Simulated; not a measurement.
In doubt: masses and optical values from hybrid runs of this build are listed as unsure (in some of the runs), which bears on the screening that GW takes from such a start.

Consider HfO2 (P2_1/c).

The structure is monoclinic, space group P2_1/c (No. 14). Conventional cell: a = 5.118 Å, b = 5.186 Å, c = 5.284 Å, α = 90.00°, β = 99.35°, γ = 90.00°. Hf has 7 O at 2.03 to 2.25 Å nearest. Nearest to O lie 4 Hf at 2.14 to 2.25 Å. Nearest to O lie 3 Hf at 2.03 to 2.12 Å. Farther neighbours and most contacts between anions are not listed.

```
Hf O
1.0
     5.11800    0.00000    0.00000
     0.00000    5.18570    0.00000
    -0.85866    0.00000    5.21387
Hf O
4 8
Cartesian
  1.2314 0.2059 1.0845
  3.4573 2.7987 1.5224
  3.0279 4.9798 4.1294
  0.8021 2.3870 3.6914
  1.8842 3.9313 2.5032
  2.8045 1.3384 0.1038
  2.3751 1.2544 2.7107
  1.4549 3.8473 5.1101
  0.0821 1.7196 1.8076
  4.6066 4.3124 0.7993
  4.1773 3.4661 3.4062
  -0.3473 0.8733 4.4146
```

The cell and positions come from the Crystallography Open Database and are kept as given unless a step says otherwise. Spin-orbit coupling is left out unless a run names it. PAW set soft_2, made with PBE.

Gaps computed with an electronic-structure code without a self-energy: HSE06 5.76 eV, r2SCAN 4.66 eV and PBE0 6.53 eV.

**Question.** Estimate the G0W0@HSE06 gap with 4×4×4 mesh, 758 empty bands, screening to 180 eV, default PAW files.

About 6.38 eV: on its mesh the run moves the gap from 5.76 eV by +0.61 eV. Among the scalar-relativistic levels given, PBE0 is nearest (+0.15 eV). Bands and cutoff are finite, so the gap is not at the basis limit. The miss can reach some tenths of an eV and take either sign; the mesh is an error of its own. The many-body steps are scalar-relativistic: spin-orbit coupling is not in them.

Wall times in the study that this comes from, which may hold more runs than are used here (HfO2, 12 atoms), all on 1 × NVIDIA H100 80GB HBM3 (shared by up to 6 runs) with 3 threads of AMD EPYC 7R13 (Zen 3), shared host:

| run | level | k-mesh | cutoff | empty bands | screening cutoff | frequencies | runs | wall time |
| --- | --- | --- | --- | --- | --- | --- | --- | --- |
| SCF and bands | PBE | 4×4×4 | 420 eV | – | – | – | 1 | 11 s |
| G0W0 | PBE | 2×2×2 to 4×4×4 | 350 eV to 930 eV | 124 to 1124 | 54 eV to 234 eV | contour deformation; plasmon pole | 8 | 10 s to 10 min each |
| SCF and bands | HSE06 | 4×4×4 | 420 eV | – | – | – | 1 | 58 s |
| SCF and bands | r2SCAN | 4×4×4 | 500 eV | – | – | – | 1 | 4.6 s |
| SCF and bands | PBE, spin-orbit | 4×4×4 | 420 eV | – | – | – | 1 | 13 s |
| G0W0 | HSE06 | 4×4×4 | 420 eV | 758 | 180 eV | contour deformation | 1 | 6.6 min |
| SCF and optical response | PBE | 4×4×4 | 420 eV | – | – | – | 1 | 78 s |
| dielectric response | PBE | 4×4×4 | 420 eV | – | – | – | 1 | 73 s |
| G0W0 (altered settings) | PBE | 2×2×2 | 420 eV | 146 | 2 eV | contour deformation | 1 | 14 s |
| SCF and bands | PBE0 | 4×4×4 | 420 eV | – | – | – | 1 | 66 s |
| SCF and bands | LDA | 4×4×4 | 420 eV | – | – | – | 1 | 11 s |
| SCF and bands | PBEsol | 4×4×4 | 420 eV | – | – | – | 1 | 9.4 s |
| G0W0 | PBEsol | 4×4×4 | 420 eV | 758 | 180 eV | contour deformation | 1 | 2.6 min |
| SCF and bands | dielectric-dependent PBE0 | 4×4×4 | 420 eV | – | – | – | 1 | 83 s |

[Paths, hosts, dates, memory and timing lines, banners, echoed tables and standing remarks are left out of the program output.]

[Logs are printed without paths, hosts, clocks, repeated set-up lines and the standing remarks that a program may print on its own settings, such as how far it seeks lower states.]

[Runs of the session that timed out or met a known fault of the program may be left out.]

[Cells called generated may have been cut or substituted from an entry of the Crystallography Open Database or the Materials Project.]

[Hosts, paths, dates, database ids (printed as entryN), source tags and the programs' standing remarks are cut or masked in the printed files.]
